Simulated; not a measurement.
# Carriers in BaTe

Aim: where do the bands of BaTe have their extrema, how heavy are electrons and holes, and what Seebeck coefficient follows?

Calculated with an electronic-structure code; DFT LDA, scalar-relativistic, plane waves, norm-conserving pseudopotentials.

## 1. Set-up

The structure is cubic, space group Pm-3m (No. 221). Conventional cell: a = 4.262 Å, b = 4.262 Å, c = 4.262 Å, α = 90.00°, β = 90.00°, γ = 90.00°. Ba has 8 Te at 3.69 Å nearest. Te has 8 Ba at 3.69 Å nearest. Farther neighbours and most contacts between anions are not listed.

Structure file:

```cif
data_structure
_symmetry_space_group_name_H-M 'Pm-3m'
_symmetry_Int_Tables_number 221
_cell_length_a 4.2625
_cell_length_b 4.2625
_cell_length_c 4.2625
_cell_angle_alpha 90.000
_cell_angle_beta 90.000
_cell_angle_gamma 90.000
_cell_volume 77.44
loop_
_atom_site_label
_atom_site_type_symbol
_atom_site_symmetry_multiplicity
_atom_site_Wyckoff_symbol
_atom_site_fract_x
_atom_site_fract_y
_atom_site_fract_z
_atom_site_occupancy
Ba1 Ba 1 a 0.00000 0.00000 0.00000 1
Te1 Te 1 b 0.50000 0.50000 0.50000 1
```

## 2. A first look on a coarse mesh

A cheap first run: it tells metal from semiconductor and sets the mesh and the occupations of what follows.

Input file input.yaml:

```yaml
crystal:
  lattice:
    - [4.262466, 0.0, 0.0]
    - [0.0, 4.262466, 0.0]
    - [0.0, 0.0, 4.262466]
  atoms:
    - { symbol: Ba, position: [0.0, 0.0, 0.0] }
    - { symbol: Te, position: [0.5, 0.5, 0.5] }
kpoints:
  mp_grid: { grid: [4, 4, 4] }
hamiltonian:
  xc: lda
  pseudopotentials: { kind: nc }
scf:
  occupations: { method: gaussian, width: 0.1 }
output:
  forces: true
  stress: true
  eigenvalues: true
```

Started as:

```bash
$ dft run input.yaml --threads 4 --pin off --max-ram 9216MiB --backend cpu --events-out ev --progress --plain --runs-dir out
```

Numbers of over 12 decimals in the logs are rounded to 6 here.

The log of the run:

```text
Engine: dft, aarch64-unknown-linux-gnu
Pseudopotentials: kind: nc
Pseudopotential: Ba, nc, valence charge 10, recommended cutoff 770 eV (normal), Ba.nc.paw (PseudoDojo's, or run here from an input of PseudoDojo's)
Pseudopotential: Te, nc, valence charge 16, recommended cutoff 1120 eV (normal), Te.nc.paw (PseudoDojo's, or run here from an input of PseudoDojo's)
Functional definition: SPW92
  exchange = slater_x
  correlation = pw_c
Crystal: 2 atoms, lattice volume = 77.443 Å³
Basis set: ecut = 1120 eV, 6619 PW (Γ)
Bands: 17, of which v1, the nominal top of the filled ones, is band 13 counted from 1 (12 counted from 0)
Symmetry: 48 space group operations
Space group: Pm-3m (ITA 221), of the structure as read, at distance tolerance 4.3e-5 Å
k-points: 10 of 64
Non-local potential: Ba, projectors of the file, l = 0: 2, l = 1: 2, l = 2: 2, l = 3: 2
Non-local potential: Te, projectors of the file, l = 0: 3, l = 1: 2, l = 2: 2, l = 3: 2
Initial density: superposition of atomic densities (chi_scale 0.1, normalization cell, long waves kept (reshape's long-wave potential 0.00 eV rms))
Initial wavefunctions: pseudopotential atomic-orbital guess
Functional: x = slater, c = lda
SCF iter   1: F=—  HF=-3613.253733 eV  |F-HF|=—  |Δ(HF+E_count)|=         —  Δρ=3.50e-2  dr2=2.14e0  ethr=3.10e-3  ⟨swp⟩=12.5  Hψ=1482  notcnv=0
preconditioner: auto → Resta (q_TF=auto, 2.275 Å⁻¹)  ε∞=3.1  [insulator: Δε(μ)=0.183 eV  Ē_g=10.780 eV  σ=0.100 eV  W_gap=0.71  n_scr=18 (ndim 8)  ℏωp=15.8 eV  f_vac=0.000  D(μ)=0.74/eV (n_scr^D=0)  ε∞_Penn≈3.1]
SCF iter   2: F=—  HF=-3612.587676 eV  |F-HF|=—  |Δ(HF+E_count)|=   6.66e-1  Δρ=1.25e-2  dr2=1.56e-1  ethr=3.10e-3  ⟨swp⟩=4.8  Hψ=470  notcnv=0
SCF iter   3: F=—  HF=-3612.541902 eV  |F-HF|=—  |Δ(HF+E_count)|=   4.58e-2  Δρ=4.52e-3  dr2=1.59e-2  ethr=5.99e-4  ⟨swp⟩=4.7  Hψ=413  notcnv=0
SCF iter   4: F=—  HF=-3612.542455 eV  |F-HF|=—  |Δ(HF+E_count)|=   5.53e-4  Δρ=8.19e-4  dr2=9.86e-4  ethr=6.12e-5  ⟨swp⟩=2.2  Hψ=224  notcnv=0
SCF iter   5: F=—  HF=-3612.542466 eV  |F-HF|=—  |Δ(HF+E_count)|=   1.07e-5  Δρ=1.91e-4  dr2=6.14e-5  ethr=3.79e-6  ⟨swp⟩=2.0  Hψ=202  notcnv=0
SCF iter   6: F=—  HF=-3612.542587 eV  |F-HF|=—  |Δ(HF+E_count)|=   1.21e-4  Δρ=3.25e-5  dr2=8.86e-7  ethr=2.36e-7  ⟨swp⟩=2.0  Hψ=209  notcnv=0
SCF iter   7: F=-3612.542588 eV  HF=-3612.542588 eV  |F-HF|=3.24e-8  |Δ(HF+E_count)|=   5.56e-7  Δρ=9.31e-6  dr2=5.31e-8  ethr=3.85e-10  ⟨swp⟩=14.4  Hψ=1228  notcnv=0
SCF 1 converged in 7 iterations: F = -3612.542588 eV  dr2 = 5.31e-8
SCF converged after 7 iterations
Free energy (F): -3612.542588 eV
Harris-Foulkes:  -3612.542588 eV  (|F-HF|=3.24e-8)
Internal energy: -3612.542588 eV  (E = F + TS)
E sigma→0 (E₀):  -3612.542588 eV
Fermi energy:    8.633653 eV
--- Per-component energies (eV) ---
  E_band       = -304.652662
  E_kinetic    = 1720.283499
  E_local      = -2561.553133  (includes V_loc(G=0)·N_el)
  E_nonlocal   = -676.567662
  E_hartree    = 882.288587
  E_xc         = -837.388112
  E_vxc        = -551.399987  (∫ρ·V_xc dr)
  E_ewald      = -2139.605768
  E_smearing   = -0.000000  (= −TS)
  E_closure    = 0.000000  (closes the sum)
  Σ components = -3612.542588   (vs F -3612.542588, Δ=0.00e0)
--- Forces (eV/Å), atoms counted from 1 ---
  atom   1  Ba    -0.00000000     0.00000000     0.00000000
  atom   2  Te     0.00000000     0.00000000    -0.00000000
  max |Σ_I F_I| component: 3.35e-29 eV/Å
--- Stress (GPa, compression-positive) ---
       -3.235897      -0.000000       0.000000
       -0.000000      -3.235897       0.000000
        0.000000       0.000000      -3.235897
  P = ⅓ Tr σ = -3.2359 GPa (-32.359 kbar)
--- Band table (eV; the first three rows and the last of 10) ---
  k-point 0: bands = [... 9 lower, -2.1402, 7.9077, 7.9077, 7.9077, 9.0073, 9.0073, 10.4245, 12.8441]
  k-point 1: bands = [... 9 lower, -1.7658, 6.0009, 7.6737, 7.6737, 9.3247, 10.5223, 12.2633, 13.0179]
  k-point 2: bands = [... 9 lower, -1.3975, 4.9036, 7.4449, 7.4449, 9.7808, 12.5863, 13.0479, 13.1551]
  k-point 9: bands = [... 9 lower, -1.2369, 5.4198, 5.4198, 5.4198, 12.8871, 12.8871, 12.8871, 14.5436]
```

Wall time 3.7 s (4 threads of Arm Neoverse V2, shared host); peak memory 0.53 GiB.

The column dr2 measures how far the density is from self-consistency, as an energy; F and HF (Harris–Foulkes) agree once it is small.

A gap read on the k-mesh alone can miss the band edges.

This step gave:

```yaml
free_energy: -3612.5426 eV
pressure: -3.236 GPa
energy_per_atom: -1806.2713 eV
volume_per_atom: 38.72 Å³/atom
vbm_k: 0, -0.5, -0.5
cbm_k: 0, 0, 0
gap_on_the_ground_state_mesh: 0.7526 eV
direct_gap_on_the_ground_state_mesh: 0.9173 eV
```

The cell starts stretched (-3.2 GPa), and the mesh shows a gap of 0.75 eV.

## 3. Relaxation, k-mesh 6×6×6

Band edges move by tens of meV for each per cent of volume, so cell and ions are relaxed before anything is read from the bands.

input.yaml, the sections that differ from step 2:

```yaml
kpoints:
  mp_grid: { grid: [6, 6, 6] }
scf:
  occupations: { method: gaussian, width: 0.02 }
relax:
  adjacent_minimum: "off"
  f_tol: 0.005
  max_steps: 80
  cell: { stress_tol: 0.05 }
# crystal, hamiltonian, output: as in step 2
```

The log of the run:

```text
[...]
Crystal: 2 atoms, lattice volume = 77.443 Å³
Basis set: ecut = 1120 eV, 6619 PW (Γ)
Bands: 17, of which v1, the nominal top of the filled ones, is band 13 counted from 1 (12 counted from 0)
Symmetry: 48 space group operations
[...]
k-points: 20 of 216
[...]
SCF iter   1: F=—  HF=-3613.299080 eV  |F-HF|=—  |Δ(HF+E_count)|=         —  Δρ=3.46e-2  dr2=2.05e0  ethr=3.10e-3  ⟨swp⟩=14.6  Hψ=3414  notcnv=0
[...]
SCF iter   7: F=-3612.578463 eV  HF=-3612.578463 eV  |F-HF|=1.20e-8  |Δ(HF+E_count)|=   2.20e-7  Δρ=4.66e-6  dr2=2.18e-8  ethr=3.85e-10  ⟨swp⟩=12.7  Hψ=2304  notcnv=0
SCF 1 converged in 7 iterations: F = -3612.578463 eV  dr2 = 2.18e-8
relax step   1: F+E_penalty+E_count = -3612.57846317 eV  Δ(F+E_penalty+E_count) = +0.000e0 eV  max|allowed force component| = 1.347e-28 eV/Å  Δτ_max = 0.0000 Å  P = -3.350 GPa  Ω = 77.443 Å³  (7 SCF iters, dr2 threshold 1.00e-7 eV, accepted)
Crystal: 2 atoms, lattice volume = 70.802 Å³
Basis set: ecut = 1120 eV, 6031 PW (Γ)
[...]
iter 1 solved again at ethr=6.67e-5 eV; its pass at ethr=3.10e-3 eV (dr2=1.73e-2 eV) is discarded
[...]
SCF iter   6: F=-3612.665908 eV  HF=-3612.665908 eV  |F-HF|=1.20e-8  |Δ(HF+E_count)|=   2.79e-7  Δρ=7.33e-6  dr2=1.59e-8  ethr=7.69e-10  ⟨swp⟩=10.8  Hψ=2122  notcnv=0
SCF 2 converged in 6 iterations: F = -3612.665908 eV  dr2 = 1.59e-8
relax step   2: F+E_penalty+E_count = -3612.66590762 eV  Δ(F+E_penalty+E_count) = -8.744e-2 eV  max|allowed force component| = 5.039e-29 eV/Å  Δτ_max = 0.0000 Å  P = -0.616 GPa  Ω = 70.802 Å³  energy of the carried Pulay correction = +4.477e-4 eV  (6 SCF iters, dr2 threshold 2.00e-7 eV, accepted)
Crystal: 2 atoms, lattice volume = 69.462 Å³
Basis set: ecut = 1120 eV, 5887 PW (Γ)
[...]
SCF iter   4: F=-3612.668106 eV  HF=-3612.668106 eV  |F-HF|=1.70e-8  |Δ(HF+E_count)|=   7.32e-7  Δρ=7.87e-6  dr2=3.44e-8  ethr=7.69e-10  ⟨swp⟩=9.7  Hψ=2266  notcnv=0
SCF 3 converged in 4 iterations: F = -3612.668106 eV  dr2 = 3.44e-8
relax step   3: F+E_penalty+E_count = -3612.66810617 eV  Δ(F+E_penalty+E_count) = -2.199e-3 eV  max|allowed force component| = 2.943e-29 eV/Å  Δτ_max = 0.0000 Å  P = +0.126 GPa  Ω = 69.462 Å³  energy of the carried Pulay correction = +5.467e-4 eV  (4 SCF iters, dr2 threshold 2.00e-7 eV, accepted)
[...]
relax step   4: F+E_penalty+E_count = -3612.66817622 eV  Δ(F+E_penalty+E_count) = -7.005e-5 eV  max|allowed force component| = 1.679e-28 eV/Å  Δτ_max = 0.0000 Å  P = +0.002 GPa  Ω = 69.677 Å³  energy of the carried Pulay correction = +5.306e-4 eV  (4 SCF iters, dr2 threshold 4.00e-8 eV, accepted)
[...]
SCF iter   1: F=—  HF=-3612.667874 eV  |F-HF|=—  |Δ(HF+E_count)|=         —  Δρ=1.17e-4  dr2=4.47e-7  ethr=8.64e-7  ⟨swp⟩=4.7  Hψ=4394  notcnv=0
eigensolver tolerance schedule: the retry pair's looser diagonalisation over-reported the residual by 501.03 of it (diagonalisation noise at 0.16 of the residual, at the tolerance the schedule requests for it); recorded, not acted on — ethr = c·dr2/N_el stays at c = 1.0e-1
[...]
SCF iter   2: F=—  HF=-3612.667826 eV  |F-HF|=—  |Δ(HF+E_count)|=   4.78e-5  Δρ=5.95e-5  dr2=1.16e-7  ethr=1.72e-9  ⟨swp⟩=3.3  Hψ=703  notcnv=0
[...]
SCF iter   5: F=-3612.667826 eV  HF=-3612.667826 eV  |F-HF|=2.27e-12  |Δ(HF+E_count)|=  8.19e-12  Δρ=9.38e-8  dr2=1.97e-12  ethr=1.00e-12  ⟨swp⟩=7.0  Hψ=1563  notcnv=0
SCF 5 converged in 5 iterations: F = -3612.667826 eV  dr2 = 1.97e-12
relax step   5: F+E_penalty+E_count = -3612.66782623 eV  Δ(F+E_penalty+E_count) = +3.500e-4 eV  max|allowed force component| = 4.368e-28 eV/Å  Δτ_max = 0.0000 Å  P = -0.006 GPa  Ω = 69.677 Å³  stress off target by 6.14e-3 GPa  SCF on the basis re-selected at this cell (its energy is not comparable with the rows above)  (5 SCF iters)
basis re-selected at this cell: Δ(F+E_penalty+E_count) = +3.500e-4 eV, ΔP = -0.008 GPa vs the last step (what re-selecting the basis moved, of the pressure what is left beyond the Pulay correction that the steps carried, after the strain that the cell walked since its last selection, with what the two solves' SCF thresholds leave and, on support functions, any second-order correction that the steps lacked; it is no measure of the basis error at this ecutwfc). The dense FFT grid was sized anew with the basis: this SCF ran on 45×45×45 points, the steps before it on 48×48×48, so part of this shift can come from that change (see relax.cell in the input reference). [rest of the remark cut]
SCF converged after 5 iterations
Free energy (F): -3612.667826 eV
[...]
Internal energy: -3612.667826 eV  (E = F + TS)
E sigma→0 (E₀):  -3612.667826 eV
Fermi energy:    9.848586 eV
[...]
--- Stress (GPa, compression-positive) ---
       -0.006139       0.000000      -0.000000
        0.000000      -0.006139      -0.000000
       -0.000000      -0.000000      -0.006139
  P = ⅓ Tr σ = -0.0061 GPa (-0.061 kbar)
--- Band table (eV; the first three rows and the last of 20) ---
  k-point 0: bands = [... 9 lower, -1.1498, 9.2543, 9.2543, 9.2543, 10.1137, 10.1137, 12.4133, 14.4679]
  k-point 1: bands = [... 9 lower, -0.8557, 7.9298, 9.0944, 9.0944, 10.2786, 11.0970, 13.4944, 14.5048]
  k-point 2: bands = [... 9 lower, -0.3349, 6.4661, 8.7835, 8.7835, 10.6998, 12.9084, 14.4090, 14.7838]
  k-point 19: bands = [... 9 lower, -0.0250, 6.3199, 6.3199, 6.3199, 14.6198, 14.6198, 14.6198, 16.6087]
--- Relaxed structure (4 steps of the walk, 4 accepted, 1 SCFs on fresh bases) ---
  F+E_penalty+E_count = -3612.66782623 eV   max|allowed force component| = 4.368e-28 eV/Å   (the final SCF, on the basis selected at the relaxed cell)
  cell:  # Å, volume = 69.6766 Å³
    - [4.114929, 0, 0]
    - [0, 4.114929, 0.0]
    - [0, 0.0, 4.114929]
  atoms:
    - { symbol: Ba, position: [0, 0, 0] }
    - { symbol: Te, position: [0.500000, 0.500000, 0.500000] }
```

Elapsed: 7.4 s, on 4 threads; peak memory 0.58 GiB.

Relaxation path:

| step | energy less that of the first step (eV) | largest force component (eV/Å) | pressure (GPa) | volume (Å³) |
| --- | --- | --- | --- | --- |
| 1 | 0.0000 | 0.0000 | -3.35 | 77.44 |
| 2 | -0.0874 | 0.0000 | -0.62 | 70.80 |
| 3 | -0.0896 | 0.0000 | 0.13 | 69.46 |
| 4 | -0.0897 | 0.0000 | 0.00 | 69.68 |
| 5* | -0.0894 | 0.0000 | -0.01 | 69.68 |

Relaxation steps marked * repeat the geometry before them on a plane-wave basis chosen anew for their cell, so energy and pressure can jump there.

Forces are held to the 48 operations that the run works with; a distortion that breaks them can't arise in this run.

| conventional cell, symmetrised | before | after | change |
| --- | --- | --- | --- |
| a (Å) | 4.262 | 4.115 | -3.5 % |
| b (Å) | 4.262 | 4.115 | -3.5 % |
| c (Å) | 4.262 | 4.115 | -3.5 % |
| volume (Å³/atom) | 38.72 | 34.84 | -10.0 % |

The relaxed structure:

```cif
data_structure
_symmetry_space_group_name_H-M 'P 1'
_symmetry_Int_Tables_number 1
_cell_length_a 4.1149
_cell_length_b 4.1149
_cell_length_c 4.1149
_cell_angle_alpha 90.000
_cell_angle_beta 90.000
_cell_angle_gamma 90.000
_cell_volume 69.68
loop_
_atom_site_label
_atom_site_type_symbol
_atom_site_fract_x
_atom_site_fract_y
_atom_site_fract_z
_atom_site_occupancy
Ba1 Ba 0.00000 0.00000 0.00000 1
Te2 Te 0.50000 0.50000 0.50000 1
```

Numbers from this step:

| Property | Result |
| --- | --- |
| free energy | -3612.6678 eV |
| pressure | -0.006139 GPa |
| energy per atom | -1806.3339 eV |
| volume per atom | 34.84 Å³/atom |
| gap on the ground-state mesh | 0.5304 eV |
| direct gap on the ground-state mesh | 0.8594 eV |

The relaxation ends with a pressure of -0.01 GPa.

## 4. Relaxing the structure, k-mesh 10×10×10

This relaxation starts from the cell in which the run before ended, with a plane-wave basis chosen for that cell.

input.yaml, the sections that differ from step 3:

```yaml
crystal:
  lattice:
    - [4.1149285142, 0.0, 0.0]
    - [0.0, 4.1149285142, 0.0]
    - [0.0, 0.0, 4.1149285142]
  atoms:
    - { symbol: Ba, position: [0.0, 0.0, 0.0] }
    - { symbol: Te, position: [0.5, 0.5, 0.5] }
kpoints:
  mp_grid: { grid: [10, 10, 10] }
# hamiltonian, scf, output, relax: as in step 3
```

The log of the run:

```text
[...]
Crystal: 2 atoms, lattice volume = 69.677 Å³
Basis set: ecut = 1120 eV, 6031 PW (Γ)
Bands: 17, of which v1, the nominal top of the filled ones, is band 13 counted from 1 (12 counted from 0)
Symmetry: 48 space group operations
[...]
k-points: 56 of 1000
[...]
k-point 55: bands = [... 9 lower, -0.0161, 6.3288, 6.3288, 6.3288, 14.6434, 14.6434, 14.6434, 16.6361]
--- Relaxed structure (2 steps of the walk, 2 accepted, 1 SCFs on fresh bases) ---
[...]
cell:  # Å, volume = 69.5819 Å³
    - [4.113064, 0, 0]
    - [0, 4.113064, 0.0]
    - [0, 0.0, 4.113064]
  atoms:
    - { symbol: Ba, position: [0, 0, 0] }
    - { symbol: Te, position: [0.500000, 0.500000, 0.500000] }
[key lines of the parts left out:]
SCF converged after 4 iterations
Free energy (F): -3612.674487 eV
Fermi energy:    9.862651 eV
P = ⅓ Tr σ = 0.0006 GPa (0.006 kbar)
```

It took 12 s on 4 threads; peak memory 0.65 GiB.

Little changed from the start: no atom moved by 0.005 Å and no cell edge by 0.1 %.

Numbers from this step:

- free energy: -3612.6745 eV
- pressure: 6.24e-4 GPa
- energy per atom: -1806.3372 eV
- volume per atom: 34.79 Å³/atom
- gap on the ground-state mesh: 0.5337 eV
- direct gap on the ground-state mesh: 0.8617 eV

For the gap on the ground-state mesh, step 3 gave 0.530 eV; this run, with k-mesh 10×10×10, gives 0.534 eV.

## 5. Tighter thresholds

The runs that follow take small differences, which need a base closer to rest than an ordinary relaxation gives.

input.yaml, the sections that differ from step 4:

```yaml
crystal:
  lattice:
    - [4.1130641257, 0.0, 0.0]
    - [0.0, 4.1130641257, 0.0]
    - [0.0, 0.0, 4.1130641257]
  atoms:
    - { symbol: Ba, position: [0.0, 0.0, 0.0] }
    - { symbol: Te, position: [0.5, 0.5, 0.5] }
scf:
  occupations: { method: fixed }
relax:
  adjacent_minimum: "off"
  f_tol: 0.001
  max_steps: 60
  cell: { stress_tol: 0.01 }
# kpoints, hamiltonian, output: as in step 4
```

The log of the run:

```text
[...]
Crystal: 2 atoms, lattice volume = 69.582 Å³
Basis set: ecut = 1120 eV, 5887 PW (Γ)
Bands: 17, of which v1, the nominal top of the filled ones, is band 13 counted from 1 (12 counted from 0)
Symmetry: 48 space group operations
[...]
k-points: 56 of 1000
[...]
k-point 55: bands = [... 9 lower, -0.0161, 6.3288, 6.3288, 6.3288, 14.6434, 14.6434, 14.6434, 16.6361]
--- Relaxed structure (1 steps of the walk, 1 accepted, 1 SCFs on fresh bases) ---
[...]
cell:  # Å, volume = 69.5819 Å³
    - [4.1130641257, 0.0, 0.0]
    - [0.0, 4.1130641257, 0.0]
    - [0.0, 0.0, 4.1130641257]
  atoms:
    - { symbol: Ba, position: [0.0, 0.0, 0.0] }
    - { symbol: Te, position: [0.5, 0.5, 0.5] }
[key lines of the parts left out:]
SCF converged after 5 iterations
Free energy (F): -3612.674487 eV
Fermi energy:    9.595649 eV
P = ⅓ Tr σ = 0.0006 GPa (0.006 kbar)
```

Wall time 8.7 s (4 threads); peak memory 0.64 GiB.

Little changed from the start: no atom moved by 0.005 Å and no cell edge by 0.1 %.

(Continued in part 2 of 2.)

[Launcher and loader lines and one remark on files are left out of these logs.]

[Logs are printed without paths, hosts, clocks, repeated set-up lines and the standing remarks that a program may print on its own settings, such as how far it seeks lower states.]

[Hosts, paths, dates, database ids (printed as entryN), source tags and the programs' standing remarks are cut or masked in the printed files.]
